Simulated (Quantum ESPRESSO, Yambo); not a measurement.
# CaS (Oldhamite): Bethe-Salpeter spectra with Yambo, part 2 of 4

Aim: follow the lowest exciton of CaS (Oldhamite) as the mesh is refined.

Quantum ESPRESSO 7.5 and Yambo 5.3.0; PBE and many-body steps on it, plane waves. Known limits of the many-body steps: not at the basis limit; bindings not settled in the k mesh.

So far. Step 4 (Screening and self-energy, 6×6×6 mesh, 199 bands …): The gap on the mesh goes from 2.35 eV to 4.30 eV, a correction of +1.94 eV. Step 5 (Excitons): The lowest state lies at 4.791 eV, 0.400 eV under the direct gap.

The database entry behind the starting cell differs from later determinations by our own check (0.1 to 0.3 % short, probably kX units), so it need not match the best structure at ambient conditions.

## 6. Triplet (no exchange term)

Level of this step: Bethe-Salpeter equation on PBE with a scissors shift, plane waves, norm-conserving pseudopotentials (Yambo).

bse4.in reads:

```
optics
bss
bse
em1s
dipoles
rim_cut
RandQpts= 1000000
RandGvec= 1 RL
Chimod= "HARTREE"
BSKmod= "SEX"
BSEmod= "resonant"
BSSmod= "d"
BSENGexx= 1 RL
BSENGBlk= 6 Ry
% BSEQptR
 1 | 1 |
%
% BSEBands
 6 | 14 |
%
% BEnRange
 0 | 9 | eV
%
% BDmRange
 0.1 | 0.1 | eV
%
BEnSteps= 181
% BLongDir
 1 | 0 | 0 |
%
% BndsRnXs
 1 | 97 |
%
NGsBlkXs= 6 Ry
% LongDrXs
 1 | 1 | 1 |
%
% KfnQP_E
 2.029 | 1.0 | 1.0 |
%
WRbsWF
```

Run with:

```console
$ OMP_NUM_THREADS=1 mpirun -n 4 yambo -F bse4.in -J bse4,bse3_W -C bse4 > bse4.log
```

Log:

```text
 Yambo, version 5.3.0

 [02] CORE Variables Setup
 =========================

  [... cell, symmetries and grids as in the set-up ...]

  [02.05] Energies & Occupations
  ==============================

  [X] === General ===
  [X] Electronic Temperature                        :  0.000000  0.000000 [eV K]
  [X] Bosonic    Temperature                        :  0.000000  0.000000 [eV K]
  [X] Finite Temperature mode                       : no
  [X] El. density                                   :  0.34814E+24 [cm-3]
  [X] Fermi Level                                   :  6.089354 [eV]

  [X] === Gaps and Widths ===
  [X] Conduction Band Min                           :  2.353334 [eV]
  [X] Valence Band Max                              :  0.000000 [eV]
  [X] Filled Bands                                  :   8
  [X] Empty Bands                                   :    9  199
  [X] Direct Gap                                    :  3.162367 [eV]
  [X] Direct Gap localized at k                     :  13
  [X] Indirect Gap                                  :  2.353334 [eV]
  [X] Indirect Gap between kpts                     :   1  13
  [X] Last valence band width                       :  1.385101 [eV]
  [X] 1st conduction band width                     :  2.871780 [eV]

 [03] Transferred momenta grid and indexing
 ==========================================

 IBZ Q-points                                      :  16
 BZ  Q-points                                      :  216

 K/Q-points units:
 rlu = crystal or reduced units; cc = cartesian coordinates; iku = interal k-units

 Q [ 1]         [rlu]:  0.000000  0.000000  0.000000
 Q [ 2]         [rlu]:  0.20251E-16  0.63732E-17  0.16667
 Q [ 3]         [rlu]:  0.40502E-16  0.12746E-16  0.33333
[...]
[K+QP] Fermi Level                                :  0.000000 [eV]

  [K+QP] === Gaps and Widths ===
  [K+QP] Conduction Band Min                        :  4.382334 [eV]
  [K+QP] Valence Band Max                           :  0.000000 [eV]
  [K+QP] Filled Bands                               :   8
  [K+QP] Empty Bands                                :    9  199
  [K+QP] Direct Gap                                 :  5.191367 [eV]
  [K+QP] Direct Gap localized at k                  :  13
  [K+QP] Indirect Gap                               :  4.382334 [eV]
  [K+QP] Indirect Gap between kpts                  :   1  13
  [K+QP] Last valence band width                    :  1.385101 [eV]
  [K+QP] 1st conduction band width                  :  2.871780 [eV]

  [coarse-grid] Minimum Bare Gap        [ev]:  2.353334
  [coarse-grid] Minimum Gap Correction  [ev]:  2.029000

  Eqp @ K [ 1]
   -39.214      -20.188      -20.188      -20.188      -11.335     -0.27454E-10 -0.13671E-10   0.0000
    6.19174   6.19174   6.19174   6.21165   6.78365   6.78365  12.89870  15.07529
  Eqp @ K [ 2]
  -39.21207 -20.23170 -20.19164 -20.19164 -11.14856  -1.04481  -0.36830  -0.36830
[...]
Eqp @ K [ 3]
[...]
Eqp @ K [ 8]
[...]
Eqp @ K [ 9]
[...]
6.92911   7.05317   8.52062   8.65389   8.69493  10.70302  11.37761  12.37186
    5.70036   7.93725   7.94090   8.56444   8.82889   9.90009  12.03202  12.84498

 [06] Dipoles
 ============

  [06.01] Setup: observables and procedures
  =========================================

  [WARNING] [r,Vnl^pseudo] included in position and velocity dipoles.

  [WARNING] In case H contains other non local terms, these are neglected

 [07] Static Dielectric Matrix
 =============================

    [08.01.05.02] Main kernel loop
    ==============================

    [08.01.05.03] Wave-Function Phases
    ==================================

    [BSE] WF phases found       :  65.33565 [o/o]

   [08.01.06] BSE solver(s) @q1
   ============================

   [08.01.07] Diago Solver @q1
   ===========================

 [11] Game Over & Game summary
```

The lowest triplet lies at 4.761 eV; without spin-orbit coupling triplets are dark, so no spectrum is read.

## 7. Beyond Tamm-Dancoff

bse5.in, as its differences from bse4.in of step 6:

```diff
@@ -10,5 +10,5 @@
 BSKmod= "SEX"
-BSEmod= "resonant"
+BSEmod= "coupling"
 BSSmod= "d"
-BSENGexx= 1 RL
+BSENGexx= 30 Ry
 BSENGBlk= 6 Ry
@@ -18,3 +18,3 @@
 % BSEBands
- 6 | 14 |
+ 6 | 11 |
 %
```

Run with:

```console
$ OMP_NUM_THREADS=1 mpirun -n 4 yambo -F bse5.in -J bse5,bse3_W -C bse5 > bse5.log
```

Log:

```text
 Yambo, version 5.3.0

 [02] CORE Variables Setup
 =========================

  [... cell, symmetries and grids as in the set-up ...]

  [02.05] Energies & Occupations
  ==============================

  [X] === General ===
  [X] Electronic Temperature                        :  0.000000  0.000000 [eV K]
  [X] Bosonic    Temperature                        :  0.000000  0.000000 [eV K]
  [X] Finite Temperature mode                       : no
  [X] El. density                                   :  0.34814E+24 [cm-3]
  [X] Fermi Level                                   :  6.089354 [eV]

  [X] === Gaps and Widths ===
  [X] Conduction Band Min                           :  2.353334 [eV]
  [X] Valence Band Max                              :  0.000000 [eV]
  [X] Filled Bands                                  :   8
  [X] Empty Bands                                   :    9  199
  [X] Direct Gap                                    :  3.162367 [eV]
  [X] Direct Gap localized at k                     :  13
  [X] Indirect Gap                                  :  2.353334 [eV]
  [X] Indirect Gap between kpts                     :   1  13
  [X] Last valence band width                       :  1.385101 [eV]
  [X] 1st conduction band width                     :  2.871780 [eV]

 [03] Transferred momenta grid and indexing
 ==========================================

 IBZ Q-points                                      :  16
 BZ  Q-points                                      :  216

 K/Q-points units:
 rlu = crystal or reduced units; cc = cartesian coordinates; iku = interal k-units

 Q [ 1]         [rlu]:  0.000000  0.000000  0.000000
 Q [ 2]         [rlu]:  0.20251E-16  0.63732E-17  0.16667
 Q [ 3]         [rlu]:  0.40502E-16  0.12746E-16  0.33333
[...]
[K+QP] === Gaps and Widths ===
  [K+QP] Conduction Band Min                        :  4.382334 [eV]
  [K+QP] Valence Band Max                           :  0.000000 [eV]
  [K+QP] Filled Bands                               :   8
  [K+QP] Empty Bands                                :    9  199
  [K+QP] Direct Gap                                 :  5.191367 [eV]
  [K+QP] Direct Gap localized at k                  :  13
  [K+QP] Indirect Gap                               :  4.382334 [eV]
  [K+QP] Indirect Gap between kpts                  :   1  13
  [K+QP] Last valence band width                    :  1.385101 [eV]
  [K+QP] 1st conduction band width                  :  2.871780 [eV]

  [coarse-grid] Minimum Bare Gap        [ev]:  2.353334
  [coarse-grid] Minimum Gap Correction  [ev]:  2.029000

  Eqp @ K [ 1]
   -39.214      -20.188      -20.188      -20.188      -11.335     -0.27454E-10 -0.13671E-10   0.0000
    6.19174   6.19174   6.19174   6.21165   6.78365   6.78365  12.89870  15.07529
  Eqp @ K [ 2]
  -39.21207 -20.23170 -20.19164 -20.19164 -11.14856  -1.04481  -0.36830  -0.36830
[...]
Eqp @ K [ 3]
[...]
Eqp @ K [ 8]
[...]
Eqp @ K [ 9]
[...]
6.92911   7.05317   8.52062   8.65389   8.69493  10.70302  11.37761  12.37186
    5.70036   7.93725   7.94090   8.56444   8.82889   9.90009  12.03202  12.84498

 [06] Dipoles
 ============

  [06.01] Setup: observables and procedures
  =========================================

  [WARNING] [r,Vnl^pseudo] included in position and velocity dipoles.

  [WARNING] In case H contains other non local terms, these are neglected

 [07] Static Dielectric Matrix
 =============================

    [08.01.05.02] Main kernel loop
    ==============================

    [08.01.05.03] Wave-Function Phases
    ==================================

    [BSE] WF phases found       :  66.23264 [o/o]

   [08.01.06] BSE solver(s) @q1
   ============================

   [08.01.07] Diago Solver @q1
   ===========================

   [WARNING] Parallel non-herm diag not yet implemented. Switching to LK

 [11] Game Over & Game summary
```

Numbers from this step:

- transitions in the window: 1944
- direct gap of the transition levels: 5.191 eV
- lowest state: 4.792 eV
- first strong exciton (over a fiftieth of the strongest listed): 4.806 eV
- binding of the lowest state below the direct gap: 0.3990 eV
- Coulomb term of one mesh cell: 0.4040 eV

The binding is 0.99 times the screened Coulomb term of one mesh cell (0.40 eV), so it is not shown settled.

The lowest state lies at 4.792 eV, 0.399 eV under the direct gap.

The ε₂ has structure finer than the step of the table below, so its rows give means over 0.2 eV, whole bins alone (the curve runs from 0 to 9 eV). Peaks (eV: height): BSE 4.80: 7.28, 5.55: 10.2, 6.00: 6.19, 6.70: 8.28, 7.10: 6.84, 7.50: 7.35, 7.90: 6.84; no electron-hole interaction 5.40: 3.50, 6.05: 7.04, 6.40: 7.22, 7.10: 7.52, 7.60: 6.81, 8.30: 10.7, 8.95: 6.97.

Field along x; broadening 0.1 eV; transition window only. Limits: finite bands, cutoff and mesh; exciton not shown settled in the k mesh. ε₂ against photon energy; means over each step:

```
photon energy (eV)      BSE  no electron-hole interaction
               0.2  0.00238                       0.00165
               0.4  0.00480                       0.00332
               0.6  0.00729                       0.00502
               0.8  0.00989                       0.00677
               1.0   0.0126                       0.00861
               1.2   0.0156                        0.0105
               1.4   0.0188                        0.0126
               1.6   0.0224                        0.0148
               1.8   0.0263                        0.0172
               2.0   0.0309                        0.0199
               2.2   0.0361                        0.0228
               2.4   0.0422                        0.0262
               2.6   0.0496                        0.0299
               2.8   0.0585                        0.0343
               3.0   0.0697                        0.0394
               3.2   0.0842                        0.0455
               3.4    0.103                        0.0530
               3.6    0.130                        0.0622
               3.8    0.170                        0.0740
               4.0    0.235                        0.0898
               4.2    0.357                         0.112
               4.4    0.650                         0.145
               4.6     1.86                         0.203
               4.8     5.94                         0.329
               5.0     5.26                         0.799
               5.2     3.29                          2.20
               5.4     5.12                          3.03
               5.6     8.59                          1.70
               5.8     4.25                          2.43
               6.0     5.37                          5.97
               6.2     3.79                          4.40
               6.4     2.57                          6.28
               6.6     5.49                          4.66
               6.8     7.01                          2.87
               7.0     5.88                          5.61
               7.2     5.40                          6.53
               7.4     5.47                          4.84
               7.6     5.86                          6.43
               7.8     6.29                          5.10
               8.0     5.38                          5.10
               8.2     2.90                          7.98
               8.4     3.01                          10.2
               8.6     3.21                          5.66
               8.8     2.40                          4.47
```

The program warns that the window of bands cuts a degenerate level, which breaks the symmetry of states and spectrum.

## 8. Finite momentum (q 2)

bse6.in reads:

```
optics
bss
bse
em1s
dipoles
rim_cut
RandQpts= 1000000
RandGvec= 1 RL
Chimod= "HARTREE"
BSKmod= "SEX"
BSEmod= "resonant"
BSSmod= "d"
BSENGexx= 30 Ry
BSENGBlk= 6 Ry
% BSEQptR
 2 | 2 |
%
% BSEBands
 6 | 12 |
%
% BEnRange
 0 | 8 | eV
%
% BDmRange
 0.1 | 0.1 | eV
%
BEnSteps= 161
% BLongDir
 1 | 0 | 0 |
%
% BndsRnXs
 1 | 97 |
%
NGsBlkXs= 6 Ry
% LongDrXs
 1 | 1 | 1 |
%
% KfnQP_E
 2.029 | 1.0 | 1.0 |
%
WRbsWF
```

Run with:

```console
$ OMP_NUM_THREADS=1 mpirun -n 4 yambo -F bse6.in -J bse6,bse3_W -C bse6 > bse6.log
```

Log:

```text
 Yambo, version 5.3.0

 [02] CORE Variables Setup
 =========================

  [... cell, symmetries and grids as in the set-up ...]

  [02.05] Energies & Occupations
  ==============================

  [X] === General ===
  [X] Electronic Temperature                        :  0.000000  0.000000 [eV K]
  [X] Bosonic    Temperature                        :  0.000000  0.000000 [eV K]
  [X] Finite Temperature mode                       : no
  [X] El. density                                   :  0.34814E+24 [cm-3]
[...]
[06] Dipoles
 ============

  [06.01] Setup: observables and procedures
  =========================================

  [WARNING] [r,Vnl^pseudo] included in position and velocity dipoles.

  [WARNING] In case H contains other non local terms, these are neglected

 [07] Static Dielectric Matrix
 =============================

    [08.01.05.02] Main kernel loop
    ==============================

    [08.01.05.03] Wave-Function Phases
    ==================================

    [BSE] WF phases found       :  67.11310 [o/o]

   [08.01.06] BSE solver(s) @q2
   ============================

   [08.01.07] Diago Solver @q2
   ===========================

 [11] Game Over & Game summary
```

This step gave:

* transitions in the window: 2592
* lowest state: 4.877 eV
* first strong exciton (over a fiftieth of the strongest listed): 5.204 eV

The lowest state lies at 4.877 eV.

The ε₂ has structure finer than the step of the table below, so its rows give means over 0.25 eV, whole bins alone (the curve runs from 0 to 8 eV). Peaks (eV: height): BSE 5.200: 7.93, 6.000: 7.10, 6.450: 5.16, 7.300: 8.54; no electron-hole interaction 6.550: 5.88, 6.900: 5.98, 7.850: 7.91.

Longitudinal response along q; broadening 0.1 eV; transition window only; momentum transfer q number 2. Limits: finite bands, cutoff and mesh; exciton not shown settled in the k mesh. Table of ε₂ by photon energy; means over each step:

```
photon energy (eV)     BSE  no electron-hole interaction
              0.25  0.0179                        0.0134
              0.50  0.0194                        0.0144
              0.75  0.0211                        0.0155
              1.00  0.0231                        0.0167
              1.25  0.0254                        0.0181
              1.50  0.0281                        0.0196
              1.75  0.0312                        0.0214
              2.00  0.0349                        0.0234
              2.25  0.0394                        0.0258
              2.50  0.0450                        0.0286
              2.75  0.0518                        0.0318
              3.00  0.0606                        0.0357
              3.25  0.0720                        0.0405
              3.50  0.0875                        0.0463
              3.75   0.109                        0.0537
              4.00   0.143                        0.0633
              4.25   0.198                        0.0763
              4.50   0.307                        0.0947
              4.75   0.595                         0.123
              5.00    2.22                         0.173
              5.25    6.15                         0.288
              5.50    4.56                         0.852
              5.75    4.31                          2.05
              6.00    6.43                          2.56
              6.25    4.79                          2.73
              6.50    4.62                          5.13
              6.75    5.21                          5.04
              7.00    6.57                          4.34
              7.25    7.54                          3.97
              7.50    5.84                          5.11
              7.75    5.39                          6.91
```

The program warns that the window of bands cuts a degenerate level, which breaks the symmetry of states and spectrum.

## 9. Finite momentum (q 3)

bse7.in, as its differences from bse6.in of step 8:

```diff
@@ -15,3 +15,3 @@
 % BSEQptR
- 2 | 2 |
+ 3 | 3 |
 %
```

Run with:

```console
$ OMP_NUM_THREADS=1 mpirun -n 4 yambo -F bse7.in -J bse7,bse3_W -C bse7 > bse7.log
```

Log:

```text
 Yambo, version 5.3.0

 [02] CORE Variables Setup
 =========================

  [... cell, symmetries and grids as in the set-up ...]

  [02.05] Energies & Occupations
  ==============================

  [X] === General ===
  [X] Electronic Temperature                        :  0.000000  0.000000 [eV K]
  [X] Bosonic    Temperature                        :  0.000000  0.000000 [eV K]
  [X] Finite Temperature mode                       : no
  [X] El. density                                   :  0.34814E+24 [cm-3]
[...]
[06] Dipoles
 ============

  [06.01] Setup: observables and procedures
  =========================================

  [WARNING] [r,Vnl^pseudo] included in position and velocity dipoles.

  [WARNING] In case H contains other non local terms, these are neglected

 [07] Static Dielectric Matrix
 =============================

    [08.01.05.02] Main kernel loop
    ==============================

    [08.01.05.03] Wave-Function Phases
    ==================================

    [BSE] WF phases found       :  67.11310 [o/o]

   [08.01.06] BSE solver(s) @q3
   ============================

   [08.01.07] Diago Solver @q3
   ===========================

 [11] Game Over & Game summary
```

This step gave:

| Item | Value |
| --- | --- |
| transitions in the window | 2592 |
| lowest state | 5.040 eV |
| first strong exciton (over a fiftieth of the strongest listed) | 5.236 eV |

The lowest state lies at 5.040 eV.

The program warns that the window of bands cuts a degenerate level, which breaks the symmetry of states and spectrum.

(Part 2 of 4 ends here.)

[Paths, hosts, dates, memory and timing lines, banners, echoed tables and standing remarks are left out of the program output.]

[Logs are printed without paths, hosts, clocks, repeated set-up lines and the standing remarks that a program may print on its own settings, such as how far it seeks lower states.]

[Runs of the session that timed out or met a known fault of the program may be left out.]

[Hosts, paths, dates, database ids (printed as entryN), source tags and the programs' standing remarks are cut or masked in the printed files.]
